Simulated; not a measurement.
# From LDA to G0W0: SnS2 (I-42d)

Wanted: the gap of SnS2 (I-42d) with a many-body correction, and the time that it takes.

Main program and level: unnamed code; LDA, then G0W0 on it, plane waves, PAW.

### 1. Starting point

It takes space group I-42d (No. 122, tetragonal). Conventional cell: a = 5.926 Å, b = 5.926 Å, c = 9.822 Å, α = 90.00°, β = 90.00°, γ = 90.00°. Sn has 4 S at 2.41 Å nearest. Nearest to S lie 2 Sn at 2.41 Å. Farther neighbours and most contacts between anions are not listed.

As a file:

```cif
data_structure
_symmetry_space_group_name_H-M 'I-42d'
_symmetry_Int_Tables_number 122
_cell_length_a 5.9265
_cell_length_b 5.9265
_cell_length_c 9.8222
_cell_angle_alpha 90.000
_cell_angle_beta 90.000
_cell_angle_gamma 90.000
_cell_volume 344.99
loop_
_atom_site_label
_atom_site_type_symbol
_atom_site_symmetry_multiplicity
_atom_site_Wyckoff_symbol
_atom_site_fract_x
_atom_site_fract_y
_atom_site_fract_z
_atom_site_occupancy
Sn1 Sn 4 a 0.00000 0.50000 0.25000 1
S1 S 8 d 0.75526 0.75000 0.12500 1
```

The cell and positions are those that the Materials Project relaxed with its own functionals (PBE, PBE+U or r2SCAN), kept fixed. This is not the form that SnS2 usually takes at ambient conditions.

The logs state that the PAW files were generated under PBE.

### 2. The LDA band structure

Levels along a band path and on the mesh show where this functional puts the band edges.

This step: DFT, LDA, plane waves, PAW; PAW set soft_1.

Input file input.yaml:

```yaml
crystal:
  lattice:
    - [-2.9632485248, 2.9632485248, 4.9111193577]
    - [2.9632485248, -2.9632485248, 4.9111193577]
    - [2.9632485248, 2.9632485248, -4.9111193577]
  atoms:
    - { symbol: Sn, position: [0.75, 0.25, 0.5] }
    - { symbol: Sn, position: [0.0, 0.0, 0.0] }
    - { symbol: S, position: [0.875, 0.880262, 0.505262] }
    - { symbol: S, position: [0.119738, 0.625, 0.994738] }
    - { symbol: S, position: [0.375, 0.369738, 0.494738] }
    - { symbol: S, position: [0.630262, 0.125, 0.005262] }
kpoints:
  mp_grid: { grid: [6, 6, 6] }
  band_path:
    path:
      - [[0.0, 0.0, 0.0], [0.0, 0.0, 0.5], [0.25, 0.25, 0.25], [0.0, 0.5, 0.0], [0.0, 0.0, 0.0], [0.5, 0.5, -0.5], [0.34101546, 0.65898454, -0.34101546]]
      - [[-0.34101546, 0.34101546, 0.34101546], [0.0, 0.0, 0.0]]
      - [[0.0, 0.0, 0.5], [-0.18203093, 0.18203093, 0.5]]
      - [[0.5, 0.5, -0.18203093], [0.5, 0.5, -0.5]]
    npoints: 10
hamiltonian:
  xc: lda
  pseudopotentials: { kind: paw, paw: { folder: soft_1 }, xc_functional: pbe }
scf:
  occupations: { method: fermi_dirac, width: 0.02 }
  n_extra_bands: 6
output:
  eigenvalues: true
  write_density: true
  write_potential: true
  elf: true
  volumetric_format: npy
```

Command:

```sh
> dft run input.yaml --threads 2 --pin off --max-ram 73728MiB --backend cuda --events-out ev --progress --plain --runs-dir out --devices 1 --max-vram 13GiB
```

Numbers of over 12 decimals in the logs are rounded to 6 here.

The log of the run:

```text
scf.n_extra_bands = 6 over 26 filled bands (N_el = 52.0): the run solves 32 bands
GPUs: using 1 of 1 available (devices: 1).
Engine: dft, x86_64-unknown-linux-gnu
Pseudopotentials: kind: paw
Pseudopotential: Sn, paw, valence charge 14, recommended cutoff 420 eV (normal), soft_1/Sn.paw
Pseudopotential: S, paw, valence charge 6, recommended cutoff 420 eV (normal), soft_1/S.paw
Functional definition: SPW92
  exchange = slater_x
  correlation = pw_c
device memory: the entry about to start is reckoned to put 2.5 GiB on a device that reports 43.2 GiB free (of which the cap on the GPU budget leaves the run 13.0 GiB)
GPU FFT provider: cuFFT
GPU libraries: cuBLAS 13.8.2, cuFFT 12.4.0, cuSOLVER 12.3.4
Crystal: 6 atoms, lattice volume = 172.495 Å³
Basis set: ecut = 420 eV, 3365 PW (Γ)
Bands: 32, of which v1, the nominal top of the filled ones, is band 26 counted from 1 (25 counted from 0)
Symmetry: 8 space group operations
Space group: I-42d (ITA 122), of the structure as read, at distance tolerance 5.6e-5 Å
k-points: 30 of 216 (time reversal used)
Non-local potential: Sn, projectors of the file, l = 0: 2, l = 1: 2, l = 2: 2, l = 3: 1
Non-local potential: S, projectors of the file, l = 0: 2, l = 1: 2, l = 2: 1
PAW form: soft (Blöchl's): semilocal exchange-correlation on the pseudo side does not see the compensation charge
PAW frozen core: Sn, regenerated for the run's functional, and the local potential with it (the file was generated under x = pbe(κ = 0.804, μ = 0.219515), c = pbe(β = 0.066725))
PAW frozen core: S, regenerated for the run's functional, and the local potential with it (the file was generated under x = pbe(κ = 0.804, μ = 0.219515), c = pbe(β = 0.066725))
PAW one-centre angular grid: Sn, 590 points (default); XC on 64 Gauss nodes
PAW one-centre angular grid: S, 110 points (default); XC on 64 Gauss nodes
Initial density: superposition of atomic densities (chi_scale 0.1, normalization cell, long waves kept (reshape's long-wave potential 0.02 eV rms))
Initial wavefunctions: pseudopotential atomic-orbital guess
GPU buffer pool allocated for 91125 grid points (all kernels)
GPU transforms: local potential and band sums: pruned to the plane-wave sphere, on 45×45×45
Functional: x = slater, c = lda
SCF iter   1: F=—  HF=-15239.301689 eV  |F-HF|=—  |Δ(HF+E_count)|=         —  Δρ=2.85e-2  dr2=1.44e0  ethr=3.10e-3  ⟨swp⟩=9.8  Hψ=5290  notcnv=0
preconditioner: auto → Resta (q_TF=auto, 2.234 Å⁻¹)  ε∞=4.2  [insulator: Δε(μ)=1.842 eV  Ē_g=8.949 eV  σ=0.020 eV  W_gap=1.00  n_scr=34 (ndim 8)  ℏωp=16.0 eV  f_vac=0.012  D(μ)=0.00/eV (n_scr^D=0)  ε∞_Penn≈4.2]
SCF iter   2: F=—  HF=-15238.913429 eV  |F-HF|=—  |Δ(HF+E_count)|=   3.88e-1  Δρ=1.51e-2  dr2=3.84e-1  ethr=2.78e-3  ⟨swp⟩=2.0  Hψ=1249  notcnv=0  defer=16
SCF iter   3: F=—  HF=-15238.807024 eV  |F-HF|=—  |Δ(HF+E_count)|=   1.06e-1  Δρ=2.33e-3  dr2=1.25e-2  ethr=7.39e-4  ⟨swp⟩=2.6  Hψ=1380  notcnv=0  defer=60
SCF iter   4: F=—  HF=-15238.806546 eV  |F-HF|=—  |Δ(HF+E_count)|=   4.78e-4  Δρ=7.33e-4  dr2=1.11e-3  ethr=2.41e-5  ⟨swp⟩=2.3  Hψ=1501  notcnv=0  defer=60
SCF iter   5: F=—  HF=-15238.806913 eV  |F-HF|=—  |Δ(HF+E_count)|=   3.67e-4  Δρ=2.55e-4  dr2=1.04e-4  ethr=2.13e-6  ⟨swp⟩=2.4  Hψ=1586  notcnv=0  defer=60
SCF iter   6: F=—  HF=-15238.806944 eV  |F-HF|=—  |Δ(HF+E_count)|=   3.06e-5  Δρ=7.33e-5  dr2=1.25e-5  ethr=2.00e-7  ⟨swp⟩=2.0  Hψ=1607  notcnv=0  defer=60
SCF iter   7: F=—  HF=-15238.806997 eV  |F-HF|=—  |Δ(HF+E_count)|=   5.35e-5  Δρ=1.70e-5  dr2=6.74e-7  ethr=2.41e-8  ⟨swp⟩=2.0  Hψ=1702  notcnv=0  defer=60
SCF iter   8: F=-15238.806998 eV  HF=-15238.806998 eV  |F-HF|=8.11e-9  |Δ(HF+E_count)|=   2.38e-7  Δρ=4.10e-6  dr2=3.22e-8  ethr=1.92e-10  ⟨swp⟩=11.4  Hψ=4010  notcnv=0
SCF 1 converged in 8 iterations: F = -15238.806998 eV  dr2 = 3.22e-8
  greatest PAW one-centre occupation: 0.993 electrons in one spin orbital (limit 2), on the Sn atom at site 1 (counted from 0), in its partial waves of l = 2
device memory: the entry about to start is reckoned to put 1.9 GiB on a device that reports 40.9 GiB free (of which the cap on the GPU budget leaves the run 13.0 GiB)
NSCF: frozen V_eff on 94 k-points
SCF converged after 8 iterations
Free energy (F): -15238.806998 eV
Harris-Foulkes:  -15238.806998 eV  (|F-HF|=8.11e-9)
Internal energy: -15238.806998 eV  (E = F + TS)
E sigma→0 (E₀):  -15238.806998 eV
Fermi energy:    4.407809 eV
--- Per-component energies (eV) ---
  E_band       = -387.632148
  E_kinetic    = 756.807269
  E_local      = -3917.704544  (includes V_loc(G=0)·N_el)
  E_nonlocal   = 442.927805
  E_hartree    = 1757.694659
  E_xc         = -597.799642
  E_vxc        = -487.825831  (∫ρ·V_xc dr)
  E_paw        = -10761.955119  (= ΣΔE_a)
  E_vpaw       = -697.229287  (= ΣTr[D̂ρ^β])
  E_aug_tail   = 0.000562  (compensation charges beyond the density's cutoff)
  E_ewald      = -2920.240559
  E_core_change = 1.462573  (= ΣΔE_core)
  E_smearing   = -0.000000  (= −TS)
  E_closure    = -0.000000  (closes the sum)
  Σ components = -15238.806998   (vs F -15238.806998, Δ=0.00e0)
--- Band table (eV; the first three rows and the last of 30) ---
  k-point 0: bands = [... 22 lower, 2.1498, 3.2845, 3.2845, 3.5498, 5.2631, 6.4727, 6.7025, 8.6521, ... 2 higher]
  k-point 1: bands = [... 22 lower, 2.3395, 2.8861, 3.2471, 3.3331, 5.7540, 6.5156, 7.1337, 8.3873, ... 2 higher]
  k-point 2: bands = [... 22 lower, 2.7066, 2.9044, 3.1253, 3.2751, 6.0385, 6.3088, 7.5892, 8.1974, ... 2 higher]
  k-point 29: bands = [... 22 lower, 2.0805, 2.0805, 3.1744, 3.1744, 6.0710, 6.0710, 6.8145, 6.8145, ... 2 higher]
```

It took 12 s on 1 × NVIDIA H100 80GB HBM3 (shared by 6 runs) with 2 threads of AMD EPYC 7R13 (Zen 3), shared host; peak memory 0.94 GiB; 13 s of CPU time.

Reading the cycles: dr2 is the Hartree energy of the density residual (eV), the measure of convergence; HF is the Harris–Foulkes estimate of the energy, which meets the free energy F at convergence.

This step gave:

| Item | Value |
| --- | --- |
| filled bands | 26 |
| gap | 1.713 eV |
| valence top at | Γ |
| conduction bottom at | Γ |
| least direct gap | 1.713 eV |

Over mesh and path the gap is 1.713 eV, direct, at k = Γ.

The electronic bands at the labelled points (eV, zero at the top of the highest nominally filled band):

```csv
point,band 23,band 24,band 25,band 26,band 27,band 28,band 29,band 30
Γ,-1.40,-0.27,-0.27,0.00,1.71,2.92,3.15,5.10
halfway,-1.03,-0.64,-0.43,-0.31,2.44,2.92,3.89,4.68
X,-0.64,-0.64,-0.18,-0.18,2.37,2.37,4.40,4.40
halfway,-0.60,-0.60,-0.27,-0.27,2.41,2.41,4.40,4.40
P,-0.50,-0.50,-0.41,-0.41,2.46,2.46,4.37,4.37
halfway,-0.75,-0.60,-0.42,-0.24,2.46,2.72,4.33,4.61
N,-0.87,-0.74,-0.47,-0.22,2.69,2.93,4.32,4.50
halfway,-1.20,-0.77,-0.37,-0.14,2.33,2.99,3.74,4.62
Γ,-1.40,-0.27,-0.27,0.00,1.71,2.92,3.15,5.10
halfway,-1.45,-0.77,-0.40,-0.40,2.36,2.79,3.79,4.08
M,-1.47,-1.47,-0.38,-0.38,2.52,2.52,3.26,3.26
halfway,-1.40,-1.06,-0.45,-0.29,2.52,2.65,3.31,3.56
S,-1.20,-0.63,-0.61,-0.13,2.57,2.86,3.47,4.16
jump to S0,-1.20,-0.63,-0.61,-0.13,2.57,2.86,3.47,4.16
halfway,-1.05,-0.67,-0.52,-0.19,2.47,3.08,3.88,4.51
Γ,-1.40,-0.27,-0.27,0.00,1.71,2.92,3.15,5.10
jump to X,-0.64,-0.64,-0.18,-0.18,2.37,2.37,4.40,4.40
halfway,-0.67,-0.67,-0.21,-0.21,2.43,2.43,4.48,4.48
R,-0.75,-0.75,-0.28,-0.28,2.55,2.55,4.33,4.33
jump to G,-0.75,-0.75,-0.28,-0.28,2.55,2.55,4.33,4.33
halfway,-1.07,-1.07,-0.36,-0.36,2.61,2.61,3.59,3.59
M,-1.47,-1.47,-0.38,-0.38,2.52,2.52,3.26,3.26
```

ELF in the ac plane of the conventional cell at fractional y = 0.245, with atoms of S within 0.2 Å of it. It is the smooth field of the valence electrons, not physical close to the nuclei.

Ten even steps from '_' (0.01) to '@' (0.90), each cell a mean:
```
..::--====--..__::##@@@@@@##++::
::........____..++@@@@%%**####++
--____________..**%%%%--__++%%##
--____________..==##%%----##@@##
..____..::::....::++%%%%@@@@@@**
__..==****++==::::--++##%%@@##--
..++%%@@@@%%**==::..::==++++::__
==%%@@%%**%%%%**--..____..______
**@@@@--__==##**--..__________..
**@@@@++::++##**--..____________
--%%@@@@%%%%##++::......::::____
__--##%%%%##++--..::--++####==..
____::==++==::..::==**%%@@@@%%==
::______........--**%%####@@@@##
--____________..++%%%%::..**@@##
::____________..**@@@@++::**%%**
......::::..____==%%@@@@%%%%##==
::--++**##**::__..++%%@@%%**==::
--++%%@@@@@@##--__..==++==--....
==##%%####@@@@##..____....____::
++##**....##@@%%--____________::
++####----%%@@%%::____________::
==##%%%%%%@@@@++..__..::::....::
::==##%%%%%%++..__--**##**==::..
```
Columns run along a (5.9 Å), rows up along c (9.8 Å), edges of the conventional cell, whose origin can differ from the input's. Atoms in or near the plane, at fractional coordinates: S at (0.26, 0.62), S at (0.75, 0.88), S at (0.24, 0.13), S at (0.75, 0.38).

Electrostatic potential energy in the ac plane of the conventional cell at fractional y = 0.245, with atoms of S within 0.2 Å of it. With pseudopotentials it is smooth inside the atoms' cores, unlike the true potential.

Values in eV, 24 rows by 16 columns, each cell a mean:
```
  5   6   7   8   8   9   9  10  10   9   5  -2  -4   0   4   5
  6   7   8   9   9   9   9   9   9   5 -10 -30 -34 -22  -3   5
  8   8   8   9   9   9   9   9   7   0 -27 -35 -30 -36 -10   5
  9   9   9   9   9   8   8   7   6   0 -23 -37 -34 -32  -6   6
 10  10   9   9   9   8   7   6   5   3  -5 -19 -22 -10   4   8
 10  10   9   8   7   7   6   5   5   5   5   4   4   6   9  10
 10   8   5  -1  -3   0   4   5   5   6   7   8   8   9  10  10
  9   5  -9 -30 -34 -24  -4   4   6   6   7   8   9  10  10  10
  8   2 -24 -35 -30 -37 -13   3   6   7   8   8   9  10  10  10
  9   3 -20 -36 -35 -35 -10   4   6   7   8   8   9  10  10  10
  9   7  -2 -17 -22 -12   1   5   6   6   7   8   9  10  10  10
 10   9   7   4   3   4   6   6   5   6   6   7   8   9  10  10
 10  10   9   9   8   8   7   6   5   5   2  -3  -4   2   7   9
  9   9   9   9   9   8   8   7   6   2 -12 -31 -33 -20   0   8
  8   9   9   9   9   9   8   8   7  -1 -27 -35 -30 -35 -10   6
  7   8   8   9   9   9   9   9   8   2 -22 -36 -35 -33  -8   5
  6   7   8   9   9   9  10  10   9   7  -2 -18 -22 -11   1   5
  6   6   7   7   7   8   9  10  10   9   8   5   3   4   5   5
  6   5   3  -2  -3   3   7   9  10  10  10   9   8   7   6   6
  6   2 -14 -32 -33 -20   1   8  10  10  10   9   9   8   7   6
  5  -3 -30 -34 -31 -35  -7   7  10  10  10   9   9   8   7   7
  5  -1 -26 -36 -35 -31  -5   7  10  10  10   9   9   8   7   7
  5   3  -5 -19 -21  -9   4   9  10  10  10   9   9   8   6   6
  5   5   5   3   3   6   8  10  10  10   9   8   7   6   6   5
```
Columns run along a (5.9 Å; values clipped at the 3rd and 97th percentile), rows up along c (9.8 Å), edges of the conventional cell, whose origin can differ from the input's. Atoms in or near the plane, at fractional coordinates: S at (0.26, 0.62), S at (0.75, 0.88), S at (0.24, 0.13), S at (0.75, 0.38).

(Continued in part 2 of 2.)

[Paths, hosts, dates, memory and timing lines, banners, echoed tables and standing remarks are left out of the program output.]

[Logs are printed without paths, hosts, clocks, repeated set-up lines and the standing remarks that a program may print on its own settings, such as how far it seeks lower states.]

[Runs of the session that timed out or met a known fault of the program may be left out.]

[Cells called generated may have been cut or substituted from an entry of the Crystallography Open Database or the Materials Project.]

[Hosts, paths, dates, database ids (printed as entryN), source tags and the programs' standing remarks are cut or masked in the printed files.]

[Where an RPA ε∞ is given, it is that of the G0W0 mesh and is not shown converged in it. Names of k-points follow the symmetry that the program found, which can be lower than the space group named. Band edges on a path are those of the sampled points; other points can move an edge, and change direct to indirect where valleys lie close.]

[Hybrid gaps are those of their k-mesh and are not shown converged in it.]
